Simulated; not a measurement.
# Sharvin conductance of Re (P6_3/mmc), part 2 of 2

Is Re (P6_3/mmc) a good ballistic conductor?

unnamed code; plane-wave DFT, PBE, PAW files; ballistic transport by layer matching (Landauer), zero bias.

So far. Step 5 (Current along the normal of (101)): The ballistic conductance of the lead is 1.2e15 S/m², 8.4 % over the 1.1e15 S/m² of the last finished run, no more than the error estimates, leads' steps apart, of 8.2 and 2.2 % together.

## (8) Transmission mesh of span 40 Å

This rung of the mesh ladder takes 18×18 points.

Contents of input.yaml:

```yaml
crystal:
  lattice:
    - [2.7608, 0.0, 0.0]
    - [-1.3804, 2.3909229348, 0.0]
    - [0.0, 0.0, 4.4582]
  atoms:
    - { symbol: Re, position: [0.6666666667, 0.3333333333, 0.25] }
    - { symbol: Re, position: [0.3333333333, 0.6666666667, 0.75] }
hamiltonian:
  xc: pbe
scf:
  occupations: { method: methfessel_paxton, width: 0.05 }
kpoints:
  mp_grid: { grid: [16, 16, 9] }
output:
  transmission:
    leads: [[0, 0]]
    kmesh: [18, 18]
    e_range: [-0.27, 0.27]
    de: 0.036
```

Run with:

```console
dft run input.yaml --threads 4 --pin off --max-ram 15360MiB --backend cpu --events-out ev --progress --plain --runs-dir out
```

It took 8.7 s on 4 threads of Arm Neoverse V2, shared host; peak memory 0.34 GiB.

The run finished with changed settings (output.transmission.kmesh = [18, 18]); it serves as a test.

## (9) Transmission mesh of span 130 Å: output.transmission.kmesh = [56, 56]

This rung of the mesh ladder takes 56×56 points.

Changes to input.yaml since step 8:

```diff
@@ -17,3 +17,3 @@
     leads: [[0, 0]]
-    kmesh: [18, 18]
+    kmesh: [56, 56]
     e_range: [-0.27, 0.27]
```

It took 64 s on 4 threads; peak memory 0.34 GiB; 2.8 min of CPU time.

Numbers from this step:

```
free energy                                : -21736.1454 eV
Fermi energy                               : 23.96 eV
cell area                                  : 6.601 Å²
ballistic conductance of the lead          : 1.53e15 S/m²
estimated errors of the lead's conductance : 0, 1.4, 0.3 % (band edges, k-mesh, distance from neutral)
lead conductance per cell                  : 1.303 G₀
```

Per spin. The open channels, zone mean, lead by energy, zero at the Fermi level:

```tsv
energy (eV)	open channels, zone mean, lead
-0.270	1.41
-0.234	1.38
-0.198	1.32
-0.162	1.34
-0.126	1.34
-0.090	1.34
-0.054	1.32
-0.018	1.31
0.018	1.28
0.054	1.31
0.090	1.30
0.126	1.31
0.162	1.30
0.198	1.31
0.234	1.32
0.270	1.32
```

Open channels over k1 and k2. At -0.0180 eV from the Fermi level (the log's summary may quote the solved energy on the other side of it).

Ten even steps from '_' (0.00) to '@' (3.00), each cell a mean:
```
@@@@@@%%----------------++@@@@@@@@@@%%----------------++@@@@
@@@@@@@@==----------------==@@@@@@@@@@==----------------**%%
==++**%%==------------------==%%##++------------------------
------------------------------------------------==++--------
--------------------====------------------------------------
------------------==**##**++--------------------------------
----------------==%%##..__--****++--------------------------
--------------**##++--::....::--++****==----------------==--
++------------**==____----------::__::**==------------##@@%%
@@%%==----------##::..--::..::::::::__==**----------++@@@@@@
@@@@@@%%==--------##----::::----::::----##==--------%%@@@@@@
@@@@@@@@==--------++**::--::::----..--::::##----------##@@@@
@@@@@@%%------------**::__::--::::::--::__--++----------==%%
==**##--------------==**--..::--------::__::##++------------
------------------------++**##++..____::++@@++==------------
------------------------------++##==::**%%==----------------
----------------------------------==****==------------------
--------====------------------------------------------------
----------++----------------==----------------------====----
++----------------------##%%@@@@==------------------%%@@%%%%
@@@@**----------------##@@@@@@@@%%==----------------==@@@@@@
@@@@@@==--------------==@@@@@@@@@@@@==--------------==@@@@@@
```
Columns: k1 (b1) from -0.5 to 0.482; rows upwards: k2 (b2) from -0.5 to 0.482.

K parallel (0, 0); listed up to 1.5 Å⁻¹. Im kz of the slowest decaying states against energy, zero at the Fermi level:

```tsv
energy (eV)	decay 1 (Å⁻¹)	decay 2 (Å⁻¹)	decay 3 (Å⁻¹)	decay 4 (Å⁻¹)
-0.270	0.211	0.300	0.507	1.47
-0.234	0.205	0.309	0.512	1.47
-0.198	0.198	0.318	0.518	1.47
-0.162	0.191	0.327	0.523	1.46
-0.126	0.183	0.335	0.528	1.46
-0.090	0.174	0.343	0.533	1.46
-0.054	0.165	0.350	0.539	1.45
-0.018	0.155	0.357	0.544	1.45
0.018	0.144	0.364	0.548	1.45
0.054	0.131	0.370	0.553	1.44
0.090	0.117	0.376	0.558	1.44
0.126	0.101	0.381	0.563	1.44
0.162	0.0798	0.387	0.567	1.43
0.198	0.0504	0.392	0.572	1.43
0.234	0.397	0.576	1.43	-
0.270	0.401	0.581	1.42	-
```

## (10) Conductance against the mesh

This step: plane-wave DFT, PBE, PAW files; ballistic transport by layer matching (Landauer), zero bias; conductance against the mesh across the current.

The ballistic conductance of the lead by span of the mesh:

```tsv
span of the mesh (Å)	ballistic conductance of the lead (S/m²)
20.0	1.7e15
40.0	1.5e15
80.0	1.5e15
130.0	1.5e15
```

## (11) What came out

```
Sharvin conductance along the normal of (001) : 1.5e15 S/m²
Sharvin conductance along the normal of (100) : 1.1e15 S/m²
Sharvin conductance along the normal of (101) : 1.2e15 S/m²
DOS at the Fermi level per atom               : 0.755 states/eV an atom
r.m.s. Fermi speed                            : 6.6e5 m/s
resistivity × relaxation time                 : 8.4e-22 Ω m s
```

**Reading.** Re (P6_3/mmc) conducts ballistically at 1.1 to 1.5×10¹⁵ S/m², near copper's free-electron value, G0 k_F²/4π = 1.14×10¹⁵ S/m² for k_F = 1.36 Å⁻¹. The mean over these directions is 1.3×10¹⁵ S/m²; for a spherical Fermi surface 3/(4 G/A) would give ρλ = 5.7×10⁻¹⁶ Ω m², and narrow wires want a small ρλ. The best direction conducts 35 % more than the worst, well beyond the error estimate of up to 8.2 % for each. This Fermi surface has several sheets, so the spherical formula is a guide alone. With the measured resistivity, 17.2 µΩ cm at 273 K (CRC Handbook of Chemistry and Physics, 84th ed., 2003, Electrical Resistivity of Pure Metals), ρτ gives a relaxation time of 4.9 fs and a mean free path near 3.2 nm. A ballistic conductance counts channels; it says nothing of how often electrons scatter. Spin-orbit coupling is left out, which matters for Re. Among the rungs at advised settings, the program's error estimates for the conductances, leads' steps apart, run from 2.2 to 8.2 %.

[Logs are printed without paths, hosts, clocks, repeated set-up lines and the standing remarks that a program may print on its own settings, such as how far it seeks lower states.]

[Hosts, paths, dates, database ids (printed as entryN), source tags and the programs' standing remarks are cut or masked in the printed files.]
